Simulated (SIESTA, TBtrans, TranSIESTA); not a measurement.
# Green-function transport: 2 layers of MgO(001) between Fe(100) leads, part 2 of 4

The experiment to be met: epitaxial Fe/MgO/Fe(001) junctions reach 405 % at room temperature with 1.50 nm of MgO and 914 % at 3 K with 2.18 nm (Exceeding 400% tunnel magnetoresistance at room temperature in epitaxial Fe/MgO/Fe(001) junctions (2021), arXiv 2011.08739). Aim: the magnetoresistance of 2 layers of MgO(001) between Fe(100) leads. The current runs along the third cell vector; the first and last atoms are layers of the leads.

SIESTA 5.4.2, TranSIESTA 5.4.2 and TBtrans 5.4.2; PBE, numerical atomic orbitals (SZP), PseudoDojo norm-conserving files converted to PSML; Green functions with half-infinite leads (the session's first sound run).

So far. Step 2 (One principal layer of the lead): SIESTA lists orbital radii in bohr. The longest on the lead's atoms, 6.58 bohr, is 3.48 Å, so two such orbitals overlap up to 6.96 Å; the nearest atoms of layers two apart are 10.11 Å apart. The projectors of the pseudopotentials let the Hamiltonian reach a little farther than the overlap.

## (3) The junction at zero bias, case parallel

This step: PBE, numerical atomic orbitals (SZP), PseudoDojo norm-conserving files converted to PSML; open system by non-equilibrium Green functions (TranSIESTA 5.4.2).

The scattering region is made self-consistent with the leads attached; the density comes from a contour in the complex plane, and the charge is free to flow in or out.

Contents of DEV.fdf:

```
SystemLabel DEV
NumberOfAtoms 20
NumberOfSpecies 3
%block ChemicalSpeciesLabel
  1 26 Fe
  2 8 O
  3 12 Mg
%endblock ChemicalSpeciesLabel
LatticeConstant 1.0 Ang
%block LatticeVectors
  2.830000 0.000000 0.000000
  0.000000 2.830000 0.000000
  0.000000 0.000000 27.645000
%endblock LatticeVectors
AtomicCoordinatesFormat Ang
%block AtomicCoordinatesAndAtomicSpecies
  0.000000 0.000000 0.707500 1
  1.415000 1.415000 2.122500 1
  0.000000 0.000000 3.537500 1
  1.415000 1.415000 4.952500 1
  0.000000 0.000000 6.367500 1
  1.415000 1.415000 7.782500 1
  0.000000 0.000000 9.197500 1
  1.415000 1.415000 10.612500 1
  1.415000 1.415000 12.772500 2
  0.000000 0.000000 12.772500 3
  0.000000 0.000000 14.872500 2
  1.415000 1.415000 14.872500 3
  0.000000 0.000000 17.032500 1
  1.415000 1.415000 18.447500 1
  0.000000 0.000000 19.862500 1
  1.415000 1.415000 21.277500 1
  0.000000 0.000000 22.692500 1
  1.415000 1.415000 24.107500 1
  0.000000 0.000000 25.522500 1
  1.415000 1.415000 26.937500 1
%endblock AtomicCoordinatesAndAtomicSpecies
%block DM.InitSpin
  1 2.50
  2 2.50
  3 2.50
  4 2.50
  5 2.50
  6 2.50
  7 2.50
  8 2.50
  13 2.50
  14 2.50
  15 2.50
  16 2.50
  17 2.50
  18 2.50
  19 2.50
  20 2.50
%endblock DM.InitSpin
XC.Functional GGA
XC.Authors PBE
PAO.BasisSize SZP
PAO.EnergyShift 0.01 Ry
PAO.SplitNorm 0.15
Mesh.Cutoff 300 Ry
ElectronicTemperature 300 K
Spin polarized
MaxSCFIterations 200
SCF.MustConverge true
SCF.DM.Tolerance 0.002
SCF.H.Tolerance 0.03 eV
TS.SCF.DM.Tolerance 0.0001
TS.SCF.H.Tolerance 2.205e-04 Ry
SCF.Mixer.Method Pulay
SCF.Mixer.Weight 0.05
SCF.Mixer.History 10
WriteMullikenPop 1
%block kgrid.MonkhorstPack
  10 0 0 0.0
  0 10 0 0.0
  0 0 2 0.0
%endblock kgrid.MonkhorstPack
%block TS.Elecs
  Left
  Right
%endblock TS.Elecs
%block TS.Elec.Left
  HS ELEC.TSHS
  DM-init bulk
  chemical-potential Left
  semi-inf-direction -A3
  electrode-position 1
  bulk true
  Eta 0.0001 eV
  Out-of-core true
  tbt.Out-of-core false
%endblock TS.Elec.Left
%block TS.Elec.Right
  HS ELEC.TSHS
  DM-init bulk
  chemical-potential Right
  semi-inf-direction +A3
  electrode-position end -1
  bulk true
  Eta 0.0001 eV
  Out-of-core true
  tbt.Out-of-core false
%endblock TS.Elec.Right
%block TS.ChemPots
  Left
  Right
%endblock TS.ChemPots
%block TS.ChemPot.Left
  mu V/2
  contour.eq
    begin
      C-Left
      T-Left
    end
%endblock TS.ChemPot.Left
%block TS.Contour.C-Left
  part circle
  from -110.0 eV + V/2 to -10 kT + V/2
  points 40
  method g-legendre
%endblock TS.Contour.C-Left
%block TS.Contour.T-Left
  part tail
  from prev to inf
  points 10
  method g-fermi
%endblock TS.Contour.T-Left
%block TS.ChemPot.Right
  mu -V/2
  contour.eq
    begin
      C-Right
      T-Right
    end
%endblock TS.ChemPot.Right
%block TS.Contour.C-Right
  part circle
  from -110.0 eV - V/2 to -10 kT - V/2
  points 40
  method g-legendre
%endblock TS.Contour.C-Right
%block TS.Contour.T-Right
  part tail
  from prev to inf
  points 10
  method g-fermi
%endblock TS.Contour.T-Right
TS.Elecs.Neglect.Principal true
TS.Contours.Eq.Pole 2.5 eV
%block TS.Contours.nEq
  neq
%endblock TS.Contours.nEq
%block TS.Contour.nEq.neq
  part line
  from -|V|/2 - 5 kT to |V|/2 + 5 kT
  delta 0.02 eV
  method mid-rule
%endblock TS.Contour.nEq.neq
Diag.ParallelOverK true
SaveElectrostaticPotential true
DM.UseSaveDM true
SolutionMethod transiesta
TS.Voltage 0 eV
TS.SCF.dQ.Converge false
TS.Contours.nEq.Eta 0.005 eV
```

The run is started by

```
> OMP_NUM_THREADS=1 mpirun -n 4 siesta DEV.fdf > parallel.scf0.out
```

What it wrote:

```text
[set-up: chosen lines alone; mixer, timer, moment and ruler lines and repeats of a warning are left out throughout]
                           *  WELCOME TO SIESTA  *
reinit: Reading from file DEV.fdf
reinit: System Label: DEV
Semicore shell(s) with  8 electrons included in the valence for Fe
Semicore shell(s) with  8 electrons included in the valence for Mg
# WARNING: This information might be incomplete!
siesta: System type = bulk
initatomlists: Number of atoms, orbitals, and projectors:     20   242   330
redata: Spin configuration                          = collinear
redata: Mesh Cutoff                                 =   300.0000 Ry
redata: Max. number of SCF Iter                     =      200
Total number of electrons:   288.000000
siesta: k-grid: Number of k-points = 116
Electrode: Left has very few k-points in the semi-infinite direction, at least 20 is recommended.
ts: Voltage                                         =    0.0000 Volts
ts: Electronic temperature                          =  300.000000 K
ts: Solution method                                 =    BTD
ts:           >> Electrodes <<
ts: >> Left
ts:   Semi-infinite direction for electrode         = negative wrt. E3
ts:   Chemical shift                                =    0.000000 eV
ts:   Electronic temperature                        =  300.000000 K
ts:   Bulk H, S in electrode region                 =    T
ts: >> Right
ts:   Semi-infinite direction for electrode         = positive wrt. E3
ts:   Chemical shift                                =    0.000000 eV
ts:   Electronic temperature                        =  300.000000 K
ts:   Bulk H, S in electrode region                 =    T
ts:            >> Residual contour <<
ts:    Number of poles                              =   16
ts:          >> Equilibrium contour <<
 Left principal cell is perfect!
 Right principal cell is perfect!
Attempting to read DM, EDM from TSDE file... Failed...
Attempting to read DM from file... Failed...
transiesta: Initialization run using siesta
InitMesh: MESH = 30 x 30 x 300 = 270000
InitMesh: Mesh cutoff (required, used) =   300.000   310.579 Ry
[...]
iscf     Eharris(eV)        E_KS(eV)     FreeEng(eV)     dDmax    Ef(eV) dHmax(eV)
   scf:    1   -58507.966837   -58643.337710   -58643.372775  0.897797 -2.087447 62.472387
   scf:    2   -53111.113662   -56904.726402   -56904.777683  0.461033 -3.168901628.983436
   scf:    3   -59027.302710   -58596.477778   -58596.523909  0.312427 -2.404219107.486341
   scf:    4   -58680.005368   -58646.185442   -58646.243867  0.077623 -2.412986 57.941763
   scf:    5   -58683.824967   -58672.683834   -58672.734811  0.077054 -3.147786  9.449314
   scf:    6   -58664.449229   -58672.010019   -58672.054355  0.026447 -3.288462 32.904518
   scf:    7   -58673.394517   -58672.886927   -58672.929313  0.016880 -3.544507 34.993120
   scf:    8   -58662.916815   -58674.315718   -58674.368194  0.077810 -4.186278 19.224903
   scf:    9   -58677.766709   -58678.126843   -58678.173265  0.055303 -4.380776  3.989083
   scf:   10   -58678.270337   -58678.277983   -58678.324155  0.006306 -4.387038  2.273306
   scf:   11   -58678.111639   -58678.249832   -58678.296904  0.007660 -4.395309  3.578847
   scf:   12   -58678.297802   -58678.299017   -58678.345397  0.007239 -4.387539  0.971519
[... 38 further cycles ...]
ts-scf:   27   -75294.826237   -75294.620197   -75294.620197  0.000364 -4.334739  0.111073
ts-q:         D        E1        C1        E2        C2         dQ    Qup-Qdn
ts-q:    95.606    95.568     0.414    95.568     0.414  0.138E-02  0.371E+02
ts-scf:   28   -75294.499137   -75294.560680   -75294.560680  0.000286 -4.334739  0.021429
ts-q:    95.607    95.568     0.413    95.568     0.413  0.975E-04  0.371E+02
ts-scf:   29   -75294.523293   -75294.542337   -75294.542337  0.000275 -4.334739  0.013360
ts-q:    95.607    95.568     0.413    95.568     0.413  0.651E-03  0.371E+02
ts-scf:   30   -75294.562358   -75294.552199   -75294.552199  0.000091 -4.334739  0.004862
ts-q:    95.606    95.568     0.414    95.568     0.414  0.169E-02  0.371E+02
ts-scf:   31   -75294.602386   -75294.577018   -75294.577018  0.000339 -4.334739  0.029359
ts-q:    95.607    95.568     0.413    95.568     0.413  0.467E-03  0.371E+02
ts-scf:   32   -75294.537869   -75294.557774   -75294.557774  0.000306 -4.334739  0.004713
ts-q:    95.608    95.568     0.412    95.568     0.412  0.361E-03  0.371E+02
ts-scf:   33   -75294.549049   -75294.553440   -75294.553440  0.000126 -4.334739  0.006992
ts-q:    95.609    95.568     0.412    95.568     0.412  0.809E-03  0.371E+02
ts-scf:   34   -75294.566732   -75294.559965   -75294.559965  0.000152 -4.334739  0.006708
ts-q:    95.610    95.568     0.412    95.568     0.412  0.328E-03  0.371E+02
ts-scf:   35   -75294.540824   -75294.550524   -75294.550524  0.000200 -4.334739  0.006259
ts-q:    95.610    95.568     0.411    95.568     0.411  0.598E-03  0.371E+02
ts-scf:   36   -75294.557224   -75294.553801   -75294.553801  0.000112 -4.334739  0.001967
ts-q:    95.611    95.568     0.411    95.568     0.411  0.556E-03  0.371E+02
ts-scf:   37   -75294.553938   -75294.553881   -75294.553881  0.000100 -4.334739  0.001249
ts-q:    95.611    95.568     0.411    95.568     0.411  0.595E-03  0.371E+02
ts-scf:   38   -75294.556383   -75294.555121   -75294.555121  0.000028 -4.334739  0.001991
SCF Convergence by DM+H criterion
max |DM_out - DM_in|         :     0.0000278099
max |H_out - H_in|      (eV) :     0.0019907171
     Q(TS) - Q(dev)          :     0.0005947775
SCF cycle converged after 38 iterations
[...]
siesta: E_KS(eV) =           -58679.9455
[...]
Max    1.199544    constrained
[...]
Max    1.199544    constrained
[...]
transiesta: Charge distribution, target =    288.00000
Total charge                  [Q]  :    162.54714    125.45346    288.00059
Device                        [D]  :     53.32234     42.28824
Left                          [E1] :    54.21633     41.35127
Left                 / device [C1] :     0.28840      0.12280
Right                         [E2] :    54.21633     41.35127
Right                / device [C2] :     0.28840      0.12280
Other                         [O]  :      0.21532      0.21708
Excess charge                [dQ]  :  5.94778E-04
[...]
siesta: Final energy (eV):
siesta:  Band Struct. =  -10385.833585
siesta:       Kinetic =   27756.213635
siesta:       Hartree =   24165.753315
siesta:         Edftu =       0.000000
siesta:       Eso     =       0.000000
siesta:    Ext. field =       0.000000
siesta:         Exch. =   -7976.312233
siesta:         Corr. =    -458.298516
siesta:     Bulk bias =       0.000000
siesta:   Exch.-corr. =   -8434.610749
siesta:  Ion-electron =  -77843.736975
siesta:       Ion-ion =  -24323.564732
siesta:       Ekinion =       0.000000
siesta: D3 dispersion =       0.000000
siesta:         Total =  -58679.945506
ts:         E-dN  =       0.000000
ts:     Band Stru =   -3442.029973
ts:       Kinetic =    8822.311213
ts:      Ion-elec =  -75524.444169
ts:         Total =  -75294.555121
siesta:         Fermi =      -4.334739
siesta: Atomic forces (eV/Ang):
siesta:      1   -0.000000   -0.000000   -0.013063
siesta:      2   -0.000000    0.000000    0.009712
siesta:      3   -0.000000   -0.000000    0.001584
siesta:      4    0.000000    0.000000   -0.001329
siesta:      5    0.000000    0.000000   -0.093633
siesta:      6   -0.000000    0.000000    0.154295
siesta:      7    0.000000   -0.000000    0.167778
siesta:      8   -0.000000   -0.000000   -0.603885
siesta:      9   -0.000000    0.000000    0.234562
siesta:     10    0.000000   -0.000000   -1.199544
siesta:     11   -0.000000    0.000000   -0.234445
siesta:     12    0.000000   -0.000000    1.199396
siesta:     13   -0.000000   -0.000000    0.603904
siesta:     14    0.000000   -0.000000   -0.167809
siesta:     15   -0.000000    0.000000   -0.154271
siesta:     16    0.000000    0.000000    0.093634
siesta:     17    0.000000    0.000000    0.001331
siesta:     18   -0.000000   -0.000000   -0.001579
siesta:     19    0.000000    0.000000   -0.009706
siesta:     20   -0.000000   -0.000000    0.013069
siesta: ----------------------------------------
siesta:    Tot    0.000000   -0.000000   -0.000000
[...]
WARNING: BASIS_ENTHALPY and BASIS_HARRIS_ENTHALPY files are deprecated. They will be removed in future releases.
[...]
Mulliken Atomic Populations:
Atom #   charge [q] valence [e]      Sz [e]  Species
     1     0.000000   16.000000    2.143884  Fe
     2     0.000000   16.000000    2.143884  Fe
     3     0.000010   15.999990    2.143853  Fe
     4    -0.000163   16.000163    2.143241  Fe
     5    -0.001461   16.001461    2.165077  Fe
     6     0.012210   15.987790    2.207046  Fe
     7    -0.103788   16.103788    2.559912  Fe
     8     0.192276   15.807724    3.074179  Fe
     9    -0.637749    6.637749    0.041159  O
    10     0.538365    9.461635   -0.075398  Mg
    11    -0.637749    6.637749    0.041159  O
    12     0.538366    9.461634   -0.075398  Mg
    13     0.192282   15.807718    3.074185  Fe
    14    -0.103788   16.103788    2.559910  Fe
    15     0.012209   15.987791    2.207045  Fe
    16    -0.001461   16.001461    2.165077  Fe
    17    -0.000163   16.000163    2.143241  Fe
    18     0.000010   15.999990    2.143853  Fe
    19    -0.000000   16.000000    2.143884  Fe
    20    -0.000000   16.000000    2.143884  Fe
-------------------------------------------
 Total    -0.000595               37.093680
[...]
Job completed
Job completed
```

Wall time 7.9 min (4 MPI ranks of Arm Neoverse V1, shared host); peak memory 0.93 GiB.

Numbers from this step:

```
orbitals                         : 242
excess charge of the open region : 5.95e-4 e
```

Mulliken moment by atom:

| atom | Mulliken moment (μB) |
| --- | --- |
| Fe1 | 2.14 |
| Fe2 | 2.14 |
| Fe3 | 2.14 |
| Fe4 | 2.14 |
| Fe5 | 2.17 |
| Fe6 | 2.21 |
| Fe7 | 2.56 |
| Fe8 | 3.07 |
| O9 | 0.04 |
| Mg10 | -0.08 |
| O11 | 0.04 |
| Mg12 | -0.08 |
| Fe13 | 3.07 |
| Fe14 | 2.56 |
| Fe15 | 2.21 |
| Fe16 | 2.17 |
| Fe17 | 2.14 |
| Fe18 | 2.14 |
| Fe19 | 2.14 |
| Fe20 | 2.14 |

The open region is not held to a fixed charge; it ends 6.0e-4 electron over neutrality, which is small. The largest force on an atom between the electrode layers and over 3 Å from them is 1.2 eV/Å, so this geometry lies well off its minimum at this level.

[end of part 2 of 4]

[Logs are printed without paths, hosts, clocks, repeated set-up lines and the standing remarks that a program may print on its own settings, such as how far it seeks lower states.]

[Hosts, paths, dates, database ids (printed as entryN), source tags and the programs' standing remarks are cut or masked in the printed files.]

[The hand estimate by Mott's formula is printed only where it lies within 25 % of the full integral.]
